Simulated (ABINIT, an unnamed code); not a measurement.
# A GW chain in ABINIT: BAs (P6_3mc), part 2 of 3

Aim: the G0W0 gap of BAs (P6_3mc) on LDA, step by step.

ABINIT 10.8.3; LDA and many-body steps on it, plane waves. Known limits of the many-body steps: not at the basis limit; no spin-orbit coupling; coarse k mesh.

So far. Step 2 (Ground state): The gap is indirect, with the least direct gap 0.93 eV higher.

## 3. Bands along the symmetry lines

Level of this step: DFT, LDA, plane waves, norm-conserving pseudopotentials (ABINIT).

The cheap functional maps the bands first; the places of the edges decide which points the dearer methods must see.

File run.abi:

```
acell 3*1.0 Angstrom
rprim 
  3.390934005812 -0.000000000003 0.000000000000
  -1.695467002904 2.936634991591 0.000000000000
  0.000000000000 0.000000000000 5.609546000000
ntypat 2
znucl 5 33
natom 4
typat 1 1 2 2
xred 
  0.333333333333 0.666666666667 0.374676000000
  0.666666666667 0.333333333333 0.874676000000
  0.333333333333 0.666666666667 0.000323000000
  0.666666666667 0.333333333333 0.500323000000
pp_dirpath "pseudos"
pseudos "B.upf, As.upf"
ecut 44
iscf -2
irdden 1
kptopt 0
nkpt 75
kpt 
  0.00000000 0.00000000 0.00000000
  0.06250000 0.00000000 0.00000000
  0.12500000 0.00000000 0.00000000
  0.18750000 0.00000000 0.00000000
  0.25000000 0.00000000 0.00000000
  0.31250000 0.00000000 0.00000000
  0.37500000 0.00000000 0.00000000
  0.43750000 0.00000000 0.00000000
  0.50000000 0.00000000 0.00000000
  0.47916667 0.04166667 0.00000000
  0.45833333 0.08333333 0.00000000
  0.43750000 0.12500000 0.00000000
  0.41666666 0.16666666 0.00000000
  0.39583333 0.20833333 0.00000000
  0.37500000 0.25000000 0.00000000
  0.35416666 0.29166666 0.00000000
  0.33333333 0.33333333 0.00000000
  0.29166666 0.29166666 0.00000000
  0.25000000 0.25000000 0.00000000
  0.20833333 0.20833333 0.00000000
  0.16666666 0.16666666 0.00000000
  0.12500000 0.12500000 0.00000000
  0.08333333 0.08333333 0.00000000
  0.04166667 0.04166667 0.00000000
  0.00000000 0.00000000 0.00000000
  0.00000000 0.00000000 0.06250000
  0.00000000 0.00000000 0.12500000
  0.00000000 0.00000000 0.18750000
  0.00000000 0.00000000 0.25000000
  0.00000000 0.00000000 0.31250000
  0.00000000 0.00000000 0.37500000
  0.00000000 0.00000000 0.43750000
  0.00000000 0.00000000 0.50000000
  0.06250000 0.00000000 0.50000000
  0.12500000 0.00000000 0.50000000
  0.18750000 0.00000000 0.50000000
  0.25000000 0.00000000 0.50000000
  0.31250000 0.00000000 0.50000000
  0.37500000 0.00000000 0.50000000
  0.43750000 0.00000000 0.50000000
  0.50000000 0.00000000 0.50000000
  0.47916667 0.04166667 0.50000000
  0.45833333 0.08333333 0.50000000
  0.43750000 0.12500000 0.50000000
  0.41666666 0.16666666 0.50000000
  0.39583333 0.20833333 0.50000000
  0.37500000 0.25000000 0.50000000
  0.35416666 0.29166666 0.50000000
  0.33333333 0.33333333 0.50000000
  0.29166666 0.29166666 0.50000000
  0.25000000 0.25000000 0.50000000
  0.20833333 0.20833333 0.50000000
  0.16666666 0.16666666 0.50000000
  0.12500000 0.12500000 0.50000000
  0.08333333 0.08333333 0.50000000
  0.04166667 0.04166667 0.50000000
  0.00000000 0.00000000 0.50000000
  0.50000000 0.00000000 0.50000000
  0.50000000 0.00000000 0.43750000
  0.50000000 0.00000000 0.37500000
  0.50000000 0.00000000 0.31250000
  0.50000000 0.00000000 0.25000000
  0.50000000 0.00000000 0.18750000
  0.50000000 0.00000000 0.12500000
  0.50000000 0.00000000 0.06250000
  0.50000000 0.00000000 0.00000000
  0.33333333 0.33333333 0.50000000
  0.33333333 0.33333333 0.43750000
  0.33333333 0.33333333 0.37500000
  0.33333333 0.33333333 0.31250000
  0.33333333 0.33333333 0.25000000
  0.33333333 0.33333333 0.18750000
  0.33333333 0.33333333 0.12500000
  0.33333333 0.33333333 0.06250000
  0.33333333 0.33333333 0.00000000
istwfk *1
nband 33
nbdbuf 2
tolwfr 1e-08
nstep 40
prtwf 0
prtvol 0
indata_prefix "in"
outdata_prefix "out"
tmpdata_prefix "tmp"
```

On the command line:

```sh
$ OMP_NUM_THREADS=1 mpirun -n 4 abinit run.abi > log
```

Numbers of over 12 decimals in the logs are rounded to 6 here.

The program printed:

```text
.Version 10.8.3 of ABINIT. v10.8.2 released Aug 2026.

 Symmetries : space group P6_3 m c (#186); Bravais hP (primitive hexag.)
[... echo of the input left out ...]
== DATASET  1 ==================================================================
-   mpi_nproc: 4, omp_nthreads: 1 (-1 if OMP is not activated)

--- !DatasetInfo
iteration_state: {dtset: 1, }
dimensions: {natom: 4, nkpt: 75, mband: 33, nsppol: 1, nspinor: 1, nspden: 1, mpw: 5300, }
cutoff_energies: {ecut:  44.0, pawecutdg:  -1.0, }
electrons: {nelect:   5.20000000E+01, charge:   0.00000000E+00, occopt:   1.00000000E+00, tsmear:   1.00000000E-02, }

 Real(R)+Recip(G) space primitive vectors, cartesian coordinates (Bohr,Bohr^-1):
 R(1)=  6.4079366  0.0000000  0.0000000  G(1)=  0.1560565  0.0900992  0.0000000
 R(2)= -3.2039683  5.5494359  0.0000000  G(2)=  0.0000000  0.1801985  0.0000000
 R(3)=  0.0000000  0.0000000 10.6005056  G(3)=  0.0000000  0.0000000  0.0943351
 Unit cell volume ucvol=  3.7695857E+02 bohr^3
 Angles (23,13,12)=  9.00000000E+01  9.00000000E+01  1.20000000E+02 degrees

 getcut: wavevector=  0.0000  0.0000  0.0000  ngfft=  40  40  64
         ecut(hartree)=     44.000   => boxcut(ratio)=   2.02191

--- Pseudopotential description ------------------------------------------------
- B Generated using ONCVPSP code by D. R. Hamann
-  5.00000   3.00000  180309                  znucl, zion, pspdat
12 -1012 1 -1 1498                            pspcod,pspxc,lmax,lloc,mmax
     nproj     2     2     0
  pspatm : epsatm=    3.19369156
         --- l  ekb(1:nproj) -->
             0    8.437831    1.245441
             1   -3.670611   -0.766497
 pspatm: atomic psp has been read  and splines computed

- As Generated using ONCVPSP code by D. R. Hamann
- 33.00000  23.00000  180309                  znucl, zion, pspdat
12 -1012 2 -1 1326                            pspcod,pspxc,lmax,lloc,mmax
     nproj     2     2     2
  pspatm : epsatm=   24.70505022
         --- l  ekb(1:nproj) -->
             0    4.065557   -2.237212
[...]
pspatm: atomic psp has been read  and splines computed

--------------------------------------------------------------------------------

================================================================================
 prteigrs : about to open file out_EIG
 Non-SCF case, kpt    1 (  0.00000  0.00000  0.00000), residuals and eigenvalues=
  5.33E-09  5.10E-09  1.59E-09  2.21E-09  3.39E-09  9.81E-09  5.40E-09  9.87E-09
  2.43E-09  4.28E-09  4.89E-09  5.76E-09  2.42E-09  4.70E-09  7.36E-09  9.72E-09
  7.43E-09  9.94E-09  6.29E-09  6.50E-09  3.32E-09  2.20E-09  3.42E-09  4.29E-09
[...]
5.54E-07
 -6.5071E+00 -6.5071E+00 -4.4448E+00 -4.4448E+00 -4.4447E+00 -4.4447E+00
 -4.4446E+00 -4.4446E+00 -1.0456E+00 -1.0455E+00 -1.0454E+00 -1.0454E+00
 -1.0453E+00 -1.0453E+00 -1.0449E+00 -1.0449E+00 -1.0446E+00 -1.0446E+00
[...]
4.99E-07
[...]
Non-SCF case, kpt   74 (  0.33333  0.33333  0.06250), residuals and eigenvalues=
[...]
Non-SCF case, kpt   75 (  0.33333  0.33333  0.00000), residuals and eigenvalues=
[...]
-1.5157E-01 -1.5157E-01  1.2653E-02  1.2653E-02  2.8495E-02  1.1024E-01
  1.1024E-01  1.1889E-01  3.3254E-01  4.9950E-01  4.9950E-01  5.5075E-01
[...]
--- !ResultsGS
iteration_state: {dtset: 1, }
comment   : Summary of ground state results
lattice_vectors:
- [  6.4079366,  -0.0000000,   0.0000000, ]
- [ -3.2039683,   5.5494359,   0.0000000, ]
- [  0.0000000,   0.0000000,  10.6005056, ]
lattice_lengths: [   6.40794,    6.40794,   10.60051, ]
lattice_angles: [ 90.000,  90.000, 120.000, ] # degrees, (23, 13, 12)
lattice_volume:   3.7695857E+02
convergence: {deltae:  0.000E+00, res2:  0.000E+00, residm:  9.994E-09, diffor:  0.000E+00, }
etotal    :  -6.22551376E+02
entropy   :   0.00000000E+00
fermie    :   2.81918995E-01
cartesian_stress_tensor: null
pressure_GPa: null
xred      :
- [  3.3333E-01,   6.6667E-01,   3.7468E-01,  B]
- [  6.6667E-01,   3.3333E-01,   8.7468E-01,  B]
- [  3.3333E-01,   6.6667E-01,   3.2300E-04, As]
- [  6.6667E-01,   3.3333E-01,   5.0032E-01, As]
cartesian_forces: null
force_length_stats: {min: null, max: null, mean: null, }

 Integrated electronic density in atomic spheres:
 ------------------------------------------------
 Atom  Sphere_radius  Integrated_density
[...]
================================================================================

 ----iterations are completed or convergence reached----

 Mean square residual over all n,k,spin=   51.644E-10; max=  99.943E-10
 reduced coordinates (array xred) for    4 atoms
[...]
0.333333333333      0.666666666667      0.000323000000
       0.666666666667      0.333333333333      0.500323000000

 cartesian coordinates (angstrom) at end:
    1      1.33e-12     1.957757     2.101762
    2      1.695467     0.978878     4.906535
    3      1.33e-12     1.957757     0.00181188
    4      1.695467     0.978878     2.806585
 length scales=  1.889726125908  1.889726125908  1.889726125908 bohr
              =  1.000000000000  1.000000000000  1.000000000000 angstroms
 prteigrs : about to open file out_EIG
 Eigenvalues (hartree) for nkpt=  75  k points:
 kpt#   1, nband= 33, wtk=  1.00000, kpt=  0.0000  0.0000  0.0000 (reduced coord)
[...]
kpt#   2, nband= 33, wtk=  1.00000, kpt=  0.0625  0.0000  0.0000 (reduced coord)
[...]
kpt#   3, nband= 33, wtk=  1.00000, kpt=  0.1250  0.0000  0.0000 (reduced coord)
[...]
kpt#  74, nband= 33, wtk=  1.00000, kpt=  0.3333  0.3333  0.0625 (reduced coord)
[...]
0.60222
 kpt#  75, nband= 33, wtk=  1.00000, kpt=  0.3333  0.3333  0.0000 (reduced coord)
[...]
-1.04469   -1.04456   -0.15157   -0.15157    0.01265    0.01265    0.02849    0.11024
   0.11024    0.11889    0.33254    0.49950    0.49950    0.55075    0.55075    0.56304
   0.59641

== END DATASET(S) ==============================================================
================================================================================

 -outvars: echo values of variables after computation  --------
            nband          33
             nkpt          75
          spgroup         186
 [... the other variables as echoed above ...]

 Calculation completed.
```

This step gave:

```yaml
gap: 1.102 eV
k_of_the_valence_top: 0, 0, 0
k_of_the_conduction_bottom: 0.5, 0, 0
least_direct_gap: 2.029 eV
```

The gap is 1.102 eV, as in the run before at this level.

The electronic bands at the labelled points (eV, zero at the top of the highest filled band):

| point | band 23 | band 24 | band 25 | band 26 | band 27 | band 28 | band 29 | band 30 |
| --- | --- | --- | --- | --- | --- | --- | --- | --- |
| Γ | -2.03 | -0.35 | 0.00 | 0.00 | 2.03 | 2.71 | 2.71 | 3.03 |
| halfway | -3.72 | -3.31 | -1.76 | -1.20 | 1.69 | 3.81 | 4.23 | 4.26 |
| M | -6.01 | -4.13 | -3.87 | -2.00 | 1.10 | 3.59 | 4.12 | 4.57 |
| halfway | -6.06 | -5.18 | -4.00 | -3.34 | 2.24 | 3.28 | 5.19 | 5.95 |
| K | -6.90 | -4.67 | -4.67 | -4.44 | 1.38 | 5.92 | 5.92 | 7.32 |
| halfway | -4.59 | -3.98 | -2.12 | -1.98 | 3.02 | 3.43 | 4.18 | 4.60 |
| Γ | -2.03 | -0.35 | 0.00 | 0.00 | 2.03 | 2.71 | 2.71 | 3.03 |
| halfway | -1.82 | -1.82 | -0.45 | -0.45 | 2.21 | 3.18 | 3.18 | 3.32 |
| A | -1.23 | -1.23 | -1.23 | -1.23 | 2.72 | 2.72 | 4.12 | 4.12 |
| halfway | -3.77 | -3.77 | -2.46 | -2.46 | 2.31 | 2.31 | 4.88 | 4.88 |
| L | -3.27 | -3.27 | -3.23 | -3.23 | 1.68 | 1.68 | 2.78 | 2.78 |
| halfway | -4.85 | -4.85 | -2.90 | -2.90 | 2.45 | 2.45 | 4.20 | 4.20 |
| H | -5.95 | -5.95 | -2.74 | -2.74 | 2.67 | 2.67 | 4.85 | 4.85 |
| halfway | -3.69 | -3.69 | -3.41 | -3.41 | 3.39 | 3.39 | 4.68 | 4.68 |
| A | -1.23 | -1.23 | -1.23 | -1.23 | 2.72 | 2.72 | 4.12 | 4.12 |
| jump to L | -3.27 | -3.27 | -3.23 | -3.23 | 1.68 | 1.68 | 2.78 | 2.78 |
| halfway | -4.94 | -3.90 | -3.13 | -2.45 | 1.33 | 2.08 | 3.63 | 4.80 |
| M | -6.01 | -4.13 | -3.87 | -2.00 | 1.10 | 3.59 | 4.12 | 4.57 |
| jump to H | -5.95 | -5.95 | -2.74 | -2.74 | 2.67 | 2.67 | 4.85 | 4.85 |
| halfway | -6.65 | -4.99 | -3.71 | -3.71 | 2.45 | 4.13 | 4.13 | 7.06 |
| K | -6.90 | -4.67 | -4.67 | -4.44 | 1.38 | 5.92 | 5.92 | 7.32 |

## 4. Empty states on the mesh, 3×3×2 mesh, 210 bands

The sums over transitions need many empty states on a uniform mesh; this step solves for them.

File run.abi:

```
acell 3*1.0 Angstrom
rprim 
  3.390934005812 -0.000000000003 0.000000000000
  -1.695467002904 2.936634991591 0.000000000000
  0.000000000000 0.000000000000 5.609546000000
ntypat 2
znucl 5 33
natom 4
typat 1 1 2 2
xred 
  0.333333333333 0.666666666667 0.374676000000
  0.666666666667 0.333333333333 0.874676000000
  0.333333333333 0.666666666667 0.000323000000
  0.666666666667 0.333333333333 0.500323000000
pp_dirpath "pseudos"
pseudos "B.upf, As.upf"
ecut 44
ngkpt 3 3 2
nshiftk 1
shiftk 0 0 0
kptopt 1
chksymbreak 0
iscf -2
irdden 1
istwfk *1
nband 210
nbdbuf 18
tolwfr 1e-09
nstep 60
prtvol 0
indata_prefix "in"
outdata_prefix "out"
tmpdata_prefix "tmp"
```

The program printed:

```text
.Version 10.8.3 of ABINIT. v10.8.2 released Aug 2026.

 Symmetries : space group P6_3 m c (#186); Bravais hP (primitive hexag.)
[... echo of the input left out ...]
== DATASET  1 ==================================================================
-   mpi_nproc: 4, omp_nthreads: 1 (-1 if OMP is not activated)

--- !DatasetInfo
iteration_state: {dtset: 1, }
dimensions: {natom: 4, nkpt: 6, mband: 210, nsppol: 1, nspinor: 1, nspden: 1, mpw: 5275, }
cutoff_energies: {ecut:  44.0, pawecutdg:  -1.0, }
electrons: {nelect:   5.20000000E+01, charge:   0.00000000E+00, occopt:   1.00000000E+00, tsmear:   1.00000000E-02, }

 Real(R)+Recip(G) space primitive vectors, cartesian coordinates (Bohr,Bohr^-1):
 R(1)=  6.4079366  0.0000000  0.0000000  G(1)=  0.1560565  0.0900992  0.0000000
 R(2)= -3.2039683  5.5494359  0.0000000  G(2)=  0.0000000  0.1801985  0.0000000
 R(3)=  0.0000000  0.0000000 10.6005056  G(3)=  0.0000000  0.0000000  0.0943351
 Unit cell volume ucvol=  3.7695857E+02 bohr^3
 Angles (23,13,12)=  9.00000000E+01  9.00000000E+01  1.20000000E+02 degrees

 getcut: wavevector=  0.0000  0.0000  0.0000  ngfft=  40  40  64
         ecut(hartree)=     44.000   => boxcut(ratio)=   2.02191

--- Pseudopotential description ------------------------------------------------
- B Generated using ONCVPSP code by D. R. Hamann
-  5.00000   3.00000  180309                  znucl, zion, pspdat
12 -1012 1 -1 1498                            pspcod,pspxc,lmax,lloc,mmax
     nproj     2     2     0
  pspatm : epsatm=    3.19369156
         --- l  ekb(1:nproj) -->
             0    8.437831    1.245441
             1   -3.670611   -0.766497
 pspatm: atomic psp has been read  and splines computed

- As Generated using ONCVPSP code by D. R. Hamann
- 33.00000  23.00000  180309                  znucl, zion, pspdat
12 -1012 2 -1 1326                            pspcod,pspxc,lmax,lloc,mmax
     nproj     2     2     2
  pspatm : epsatm=   24.70505022
         --- l  ekb(1:nproj) -->
             0    4.065557   -2.237212
[...]
pspatm: atomic psp has been read  and splines computed

--------------------------------------------------------------------------------

================================================================================
 prteigrs : about to open file out_EIG
 Non-SCF case, kpt    1 (  0.00000  0.00000  0.00000), residuals and eigenvalues=
  6.78E-10  6.29E-10  5.66E-10  4.96E-10  4.47E-10  5.10E-10  3.52E-10  5.93E-10
  2.94E-11  5.36E-11  9.63E-11  9.31E-11  6.37E-11  4.84E-11  5.15E-11  4.58E-11
  5.07E-11  7.24E-11  2.90E-11  2.46E-10  8.84E-10  6.14E-11  4.75E-10  8.59E-11
[...]
1.50E-03  1.03E-04
 -6.5071E+00 -6.5071E+00 -4.4448E+00 -4.4448E+00 -4.4447E+00 -4.4447E+00
 -4.4446E+00 -4.4446E+00 -1.0456E+00 -1.0455E+00 -1.0454E+00 -1.0454E+00
 -1.0453E+00 -1.0453E+00 -1.0449E+00 -1.0449E+00 -1.0446E+00 -1.0446E+00
[...]
4.4427E+00  4.4427E+00  4.4736E+00  4.5069E+00  4.5076E+00  4.5090E+00
  4.5155E+00  4.5160E+00  4.5197E+00  4.5277E+00  4.5323E+00  4.5514E+00
 prteigrs : prtvol=0 or 1, do not print more k-points.

--- !ResultsGS
iteration_state: {dtset: 1, }
comment   : Summary of ground state results
lattice_vectors:
- [  6.4079366,  -0.0000000,   0.0000000, ]
- [ -3.2039683,   5.5494359,   0.0000000, ]
- [  0.0000000,   0.0000000,  10.6005056, ]
lattice_lengths: [   6.40794,    6.40794,   10.60051, ]
lattice_angles: [ 90.000,  90.000, 120.000, ] # degrees, (23, 13, 12)
lattice_volume:   3.7695857E+02
convergence: {deltae:  0.000E+00, res2:  0.000E+00, residm:  9.983E-10, diffor:  0.000E+00, }
etotal    :  -6.22551376E+02
entropy   :   0.00000000E+00
fermie    :   2.81918995E-01
cartesian_stress_tensor: null
pressure_GPa: null
xred      :
- [  3.3333E-01,   6.6667E-01,   3.7468E-01,  B]
- [  6.6667E-01,   3.3333E-01,   8.7468E-01,  B]
- [  3.3333E-01,   6.6667E-01,   3.2300E-04, As]
- [  6.6667E-01,   3.3333E-01,   5.0032E-01, As]
cartesian_forces: null
force_length_stats: {min: null, max: null, mean: null, }

 Integrated electronic density in atomic spheres:
 ------------------------------------------------
 Atom  Sphere_radius  Integrated_density
[...]
================================================================================

 ----iterations are completed or convergence reached----

 Mean square residual over all n,k,spin=   31.981E-11; max=  99.829E-11
 reduced coordinates (array xred) for    4 atoms
[...]
0.333333333333      0.666666666667      0.000323000000
       0.666666666667      0.333333333333      0.500323000000

 cartesian coordinates (angstrom) at end:
    1      1.33e-12     1.957757     2.101762
    2      1.695467     0.978878     4.906535
    3      1.33e-12     1.957757     0.00181188
    4      1.695467     0.978878     2.806585
 length scales=  1.889726125908  1.889726125908  1.889726125908 bohr
              =  1.000000000000  1.000000000000  1.000000000000 angstroms
 prteigrs : about to open file out_EIG
 Eigenvalues (hartree) for nkpt=   6  k points:
 kpt#   1, nband=210, wtk=  0.05556, kpt=  0.0000  0.0000  0.0000 (reduced coord)
[...]
4.35569    4.35569    4.38228    4.39938    4.39938    4.42924    4.44271    4.44271
   4.47363    4.50687    4.50757    4.50898    4.51552    4.51596    4.51970    4.52774
   4.53227    4.55139
 prteigrs : prtvol=0 or 1, do not print more k-points.

== END DATASET(S) ==============================================================
================================================================================

 -outvars: echo values of variables after computation  --------
            nband         210
             nkpt           6
          spgroup         186
 [... the other variables as echoed above ...]

 Calculation completed.
```

This step gave:

```
gap                                                           : 1.377 eV
k of the valence top                                          : 0, 0, 0
k of the conduction bottom                                    : 0.3333, 0.3333, 0
least direct gap                                              : 2.029 eV
k points computed                                             : 6
lowest point of the top converged band, above the valence top : 104.9747 eV
```

On this mesh the gap is 1.377 eV. The earlier step found 1.102 eV, so this mesh misses an edge.

(Part 2 of 3 ends here.)

[Paths, hosts, dates, memory and timing lines, banners, echoed tables and standing remarks are left out of the program output.]

[Logs are printed without paths, hosts, clocks, repeated set-up lines and the standing remarks that a program may print on its own settings, such as how far it seeks lower states.]

[Runs of the session that timed out or met a known fault of the program may be left out.]

[Hosts, paths, dates, database ids (printed as entryN), source tags and the programs' standing remarks are cut or masked in the printed files.]

[G0W0 gaps are taken among the corrected bands and points alone; a level outside them can change the order at an edge.]

[Where the unnamed code stands beside ABINIT at settings called matched, ABINIT's density can come from a denser mesh and the files from another edition; pairs whose starting gaps differed by over 0.03 eV were left out, so agreement reads better than it is.]
